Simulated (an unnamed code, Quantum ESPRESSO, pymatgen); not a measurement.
# How much do settings and programs move the PBEsol cell of Ba2NiWO6?, part 2 of 2

A determination of Ba2NiWO6 (Kristallografiya 19 386 1974; from the Crystallography Open Database) has the symmetry Fm-3m by its coordinates and, in the standard setting, a = 8.0660 Å; the temperature isn't stated. Of 1 other database entry left by a screen for date, conditions and known doubts (one for each paper, copies merged, outliers from papers on other subjects dropped), 1 agrees within 0.3 % on the edges; its volume differs by -0.1 %. The calculations give a static lattice, without the thermal and zero-point expansion that the measured cell holds, so a cell somewhat smaller than measured can be the better one. Before PBEsol is judged against this, how far do numerical settings and the program move its result?

Plane-wave DFT relaxations.

So far. Step 3 (PBEsol, k-mesh 3×3×3): PBEsol, k-mesh 3×3×3: volume error -2.3 %, against -2.3 % for PBEsol; the edges move by 0.01 % at most. Step 4 (PBEsol, cutoff 300 eV): PBEsol, cutoff 300 eV: volume error -2.3 %, against -2.3 % for PBEsol; the edges move by 0.01 % at most.

### Step 5. PBEsol, cutoff 600 eV

Level of this step: DFT, PBEsol, plane waves, PAW files of the set soft_1, scalar-relativistic, ferromagnetic start, cell and ions relaxed at zero pressure, no thermal or zero-point expansion; PAW set soft_1 (unnamed code).

This run takes the base input with another plane-wave cutoff. Stress converges more slowly with the basis than energy does, so cells feel a low cutoff first.

The input, input.yaml:

```yaml
crystal:
  lattice:
    - [0.0, 4.033, 4.033]
    - [4.033, 0.0, 4.033]
    - [4.033, 4.033, 0.0]
  atoms:
    - { symbol: Ba, position: [0.25, 0.25, 0.25] }
    - { symbol: Ba, position: [0.75, 0.75, 0.75] }
    - { symbol: Ni, position: [0.5, 0.5, 0.5], spin: 1.0 }
    - { symbol: W, position: [0.0, 0.0, 0.0] }
    - { symbol: O, position: [0.77, 0.23, 0.23] }
    - { symbol: O, position: [0.23, 0.77, 0.23] }
    - { symbol: O, position: [0.23, 0.77, 0.77] }
    - { symbol: O, position: [0.77, 0.23, 0.77] }
    - { symbol: O, position: [0.23, 0.23, 0.77] }
    - { symbol: O, position: [0.77, 0.77, 0.23] }
magnetization:
  spin_polarized: true
kpoints:
  mp_grid: { grid: [6, 6, 6] }
scf:
  occupations: { method: fermi_dirac, width: 0.05 }
hamiltonian:
  xc: pbesol
  pseudopotentials: { kind: paw, paw: { folder: soft_1 }, xc_functional: pbe }
relax:
  f_tol: 0.01
  max_steps: 60
  cell: { stress_tol: 0.02 }
output:
  forces: true
  stress: true
basis:
  ecutwfc: 600
```

The run is started by

```
> dft run input.yaml --threads 4 --pin off --max-ram 16384MiB --backend cpu --events-out ev --progress --plain --runs-dir out
```

Numbers of over 12 decimals in the logs are rounded to 6 here.

The program printed:

```text
[...]
Crystal: 10 atoms, lattice volume = 131.194 Å³
Basis set: ecut = 600 eV, 4381 PW (Γ), exchange–correlation on 96×96×96 points (8 copies of the dense FFT grid, shifted against one another)
Bands: 55, of which v1, the nominal top of the filled ones, is band 44 counted from 1 (43 counted from 0)
Symmetry: 48 space group operations
[...]
- { symbol: Ni, position: [0.500000, 0.500000, 0.500000] }
[...]
- { symbol: O, position: [0.759064, 0.240936, 0.240936] }
    - { symbol: O, position: [0.240936, 0.759064, 0.240936] }
    - { symbol: O, position: [0.240936, 0.759064, 0.759064] }
    - { symbol: O, position: [0.759064, 0.240936, 0.759064] }
    - { symbol: O, position: [0.240936, 0.240936, 0.759064] }
    - { symbol: O, position: [0.759064, 0.759064, 0.240936] }
[key lines of the parts left out:]
SCF converged after 7 iterations
Magnetization: 2.0000 μB (45.0000 up, 43.0000 down)
Free energy (F): -31161.659522 eV
Fermi energy:    12.276347 eV
P = ⅓ Tr σ = -0.0009 GPa (-0.009 kbar)
```

Run time: 33 s. Hardware: 4 threads of Arm Neoverse V2, shared host; peak memory 0.89 GiB.

Conventional cell: a = 8.0034 Å (-0.78 %); volume 12.816 Å³ an atom; total moment 2.00 μB a primitive cell.

PBEsol, cutoff 600 eV: volume error -2.3 %, against -2.3 % for PBEsol; the edges move by 0.01 % at most.

### Step 6. PBEsol, k-mesh 8×8×8

This run takes the base input with another k-mesh, to see whether the cell has converged in Brillouin-zone sampling.

Edit input.yaml of step 5 so:

```diff
@@ -19,3 +19,3 @@
 kpoints:
-  mp_grid: { grid: [6, 6, 6] }
+  mp_grid: { grid: [8, 8, 8] }
 scf:
@@ -32,3 +32 @@
   stress: true
-basis:
-  ecutwfc: 600
```

The program printed:

```text
[...]
Crystal: 10 atoms, lattice volume = 131.194 Å³
Basis set: ecut = 420 eV, 2637 PW (Γ), exchange–correlation on 80×80×80 points (8 copies of the dense FFT grid, shifted against one another)
Bands: 55, of which v1, the nominal top of the filled ones, is band 44 counted from 1 (43 counted from 0)
Symmetry: 48 space group operations
[...]
- { symbol: Ni, position: [0.500000, 0.500000, 0.500000] }
[...]
- { symbol: O, position: [0.759069, 0.240931, 0.240931] }
    - { symbol: O, position: [0.240931, 0.759069, 0.240931] }
    - { symbol: O, position: [0.240931, 0.759069, 0.759069] }
    - { symbol: O, position: [0.759069, 0.240931, 0.759069] }
    - { symbol: O, position: [0.240931, 0.240931, 0.759069] }
    - { symbol: O, position: [0.759069, 0.759069, 0.240931] }
[key lines of the parts left out:]
SCF converged after 8 iterations
Magnetization: 2.0000 μB (45.0000 up, 43.0000 down)
Free energy (F): -31161.626184 eV
Fermi energy:    12.276318 eV
P = ⅓ Tr σ = -0.0008 GPa (-0.008 kbar)
```

Run time: 47 s. Hardware: 4 threads; peak memory 0.75 GiB; 3.1 min of CPU time.

Conventional cell: a = 8.0041 Å (-0.77 %); volume 12.820 Å³ an atom; total moment 2.00 μB a primitive cell.

PBEsol, k-mesh 8×8×8: volume error -2.3 %, against -2.3 % for PBEsol; the edges move by 0.00 % at most.

### Step 7. PBEsol (QE, PseudoDojo)

PBEsol is run once more in Quantum ESPRESSO, as an independent check.

The input, pw.in:

```
&control
  calculation = 'vc-relax'
  pseudo_dir = './'
  outdir = './tmp'
  disk_io = 'none'
  tstress = .true.
  tprnfor = .true.
  forc_conv_thr = 3.89e-04
  etot_conv_thr = 1.0e-4
  nstep = 60
/
&system
  ibrav = 0
  nat = 10
  ntyp = 4
  ecutwfc = 84
  ecutrho = 336
  occupations = 'smearing'
  smearing = 'fd'
  degauss = 0.00367
  nspin = 2
  starting_magnetization(2) = 0.40
/
&electrons
  conv_thr = 5.0e-08
  mixing_beta = 0.4
  electron_maxstep = 120
/
&ions
/
&cell
  press_conv_thr = 0.15
/
ATOMIC_SPECIES
  Ba 137.327 Ba.upf
  Ni 58.693 Ni.upf
  W 183.840 W.upf
  O 15.999 O.upf
CELL_PARAMETERS angstrom
  0.00000000 4.03300000 4.03300000
  4.03300000 0.00000000 4.03300000
  4.03300000 4.03300000 0.00000000
ATOMIC_POSITIONS crystal
  Ba 0.25000000 0.25000000 0.25000000
  Ba 0.75000000 0.75000000 0.75000000
  Ni 0.50000000 0.50000000 0.50000000
  W 0.00000000 0.00000000 0.00000000
  O 0.77000000 0.23000000 0.23000000
  O 0.23000000 0.77000000 0.23000000
  O 0.23000000 0.77000000 0.77000000
  O 0.77000000 0.23000000 0.77000000
  O 0.23000000 0.23000000 0.77000000
  O 0.77000000 0.77000000 0.23000000
K_POINTS automatic
  6 6 6 0 0 0
```

The run is started by

```
> OMP_NUM_THREADS=1 mpirun -n 4 pw.x -nk 4 -in pw.in > pw.x.log
```

The program printed:

```text
Program PWSCF v.7.5 starts

     This program is part of the open-source Quantum ESPRESSO suite
     for quantum simulation of materials; please cite
         "P. Giannozzi et al., J. Phys.:Condens. Matter 21 395502 (2009);
         "P. Giannozzi et al., J. Phys.:Condens. Matter 29 465901 (2017);
         "P. Giannozzi et al., J. Chem. Phys. 152 154105 (2020);
          URL
[...]
0.00000000  -0.00001448  -0.00000000            0.00       -2.13       -0.00
   0.00000000  -0.00000000  -0.00001448            0.00       -0.00       -2.13

     Message from routine punch:
     Nothing written, as per user request (disk_io='none')

     [... timings left out ...]
=------------------------------------------------------------------------------=
   JOB DONE.
=------------------------------------------------------------------------------=
[key lines of the parts left out:]
!    total energy              =    -797.91787180 Ry
total magnetization       =     2.00 Bohr mag/cell
the Fermi energy is    12.4225 ev
convergence has been achieved in  14 iterations
```

Conventional cell: a = 8.0000 Å (-0.82 %); volume 12.800 Å³ an atom; total moment 2.00 μB a primitive cell.

PBEsol (QE, PseudoDojo): volume error -2.4 %, against -2.3 % for PBEsol; the edges move by 0.05 % at most.

### Step 8. PBEsol (QE, GBRV)

Another program, Quantum ESPRESSO, with other potentials tests how much of the PBEsol result belongs to the implementation.

Edit pw.in of step 7 so:

```diff
@@ -15,4 +15,4 @@
   ntyp = 4
-  ecutwfc = 84
-  ecutrho = 336
+  ecutwfc = 40
+  ecutrho = 240
   occupations = 'smearing'
@@ -34,6 +34,6 @@
 ATOMIC_SPECIES
-  Ba 137.327 Ba.upf
-  Ni 58.693 Ni.upf
-  W 183.840 W.upf
-  O 15.999 O.upf
+  Ba 137.327 ba_pbesol_v1.uspp.F.UPF
+  Ni 58.693 ni_pbesol_v1.4.uspp.F.UPF
+  W 183.840 w_pbesol_v1.2.uspp.F.UPF
+  O 15.999 o_pbesol_v1.2.uspp.F.UPF
 CELL_PARAMETERS angstrom
```

The program printed:

```text
[banner, memory and clock lines left out]
Program PWSCF v.7.5 starts

          URL

     Message from routine setup:
     using ibrav=0 with symmetry is DISCOURAGED, use correct ibrav instead

     G-vector sticks info

     bravais-lattice index     =            0
     lattice parameter (alat)  =      10.7781  a.u.
     unit-cell volume          =     885.3424 (a.u.)^3
     number of atoms/cell      =           10
[...]
Computing stress (Cartesian axis) and pressure

     negative rho (up, down):  1.194E-01 1.192E-01
          total   stress  (Ry/bohr**3)                   (kbar)     P=       -1.78
[...]
0.00000000  -0.00001213   0.00000000            0.00       -1.78        0.00
  -0.00000000  -0.00000000  -0.00001213           -0.00       -0.00       -1.78

     Message from routine punch:
     Nothing written, as per user request (disk_io='none')

     [... timings left out ...]
[key lines of the parts left out:]
!    total energy              =    -836.67947197 Ry
total magnetization       =     2.00 Bohr mag/cell
the Fermi energy is    12.3423 ev
convergence has been achieved in  16 iterations
```

Conventional cell: a = 8.0123 Å (-0.67 %); volume 12.859 Å³ an atom; total moment 2.00 μB a primitive cell.

PBEsol (QE, GBRV): volume error -2.0 %, against -2.3 % for PBEsol; the edges move by 0.10 % at most.

### Step 9. Side by side

```
                    run  Δa (%)  ΔV (%)  largest atom shift from the start (Å)  wall time
                 PBEsol   -0.77    -2.3                                  0.087       30 s
   PBEsol, k-mesh 3×3×3   -0.76    -2.3                                  0.087      9.6 s
  PBEsol, cutoff 300 eV   -0.76    -2.3                                  0.083       33 s
  PBEsol, cutoff 600 eV   -0.78    -2.3                                  0.088       33 s
   PBEsol, k-mesh 8×8×8   -0.77    -2.3                                  0.087       47 s
PBEsol (QE, PseudoDojo)   -0.82    -2.4                                  0.087          -
      PBEsol (QE, GBRV)   -0.67    -2.0                                  0.091          -
```

Shifts are changes of fractional coordinates times the final cell. The unnamed code times are on 4 threads of Arm Neoverse V2, shared host.

### Step 10. What came out

* measured volume: 13.119 Å³ an atom
* PBEsol, base settings: 12.820 Å³ an atom (-2.3 %)
* range over the runs of the table: -2.4 to -2.0 %

What this shows: Among the runs of the table, settings and programs move the PBEsol volume by 0.3 points at most (PBEsol (QE, GBRV)) and single edges by 0.10 %, against a volume error of -2.3 % in the base run. A denser mesh and a higher cutoff move no edge by more than 0.01 %. Across programs and their potentials the volume differs by -0.2 points (PBEsol (QE, PseudoDojo)) and +0.3 points (PBEsol (QE, GBRV)); their own cutoffs and meshes weren't tested, so this compares set-ups and not programs. Thermal and zero-point motion add to the measured volume, from a few tenths of a percent in stiff or open networks to a few percent in soft salts, soft metals and crystals of the lightest elements. A static lattice lacks it, so the fair target lies below the measured volume, by an amount that wasn't calculated. All magnetic runs start ferromagnetic and no other order was tried. Where the real compound is an antiferromagnet or a paramagnet, as most 3d oxides, halides and chalcogenides are, the errors mix the functional with the wrong order and are no fair test of it. No run shown here has spin-orbit coupling, which can matter for elements this heavy. The series held 18 more runs that this account leaves out, of which 7 used unsound settings on purpose. Their results may lie outside the ranges given here.

[Logs are printed without paths, hosts, clocks, repeated set-up lines and the standing remarks that a program may print on its own settings, such as how far it seeks lower states.]

[Hosts, paths, dates, database ids (printed as entryN), source tags and the programs' standing remarks are cut or masked in the printed files.]

[Quantum ESPRESSO's closing line is left out.]
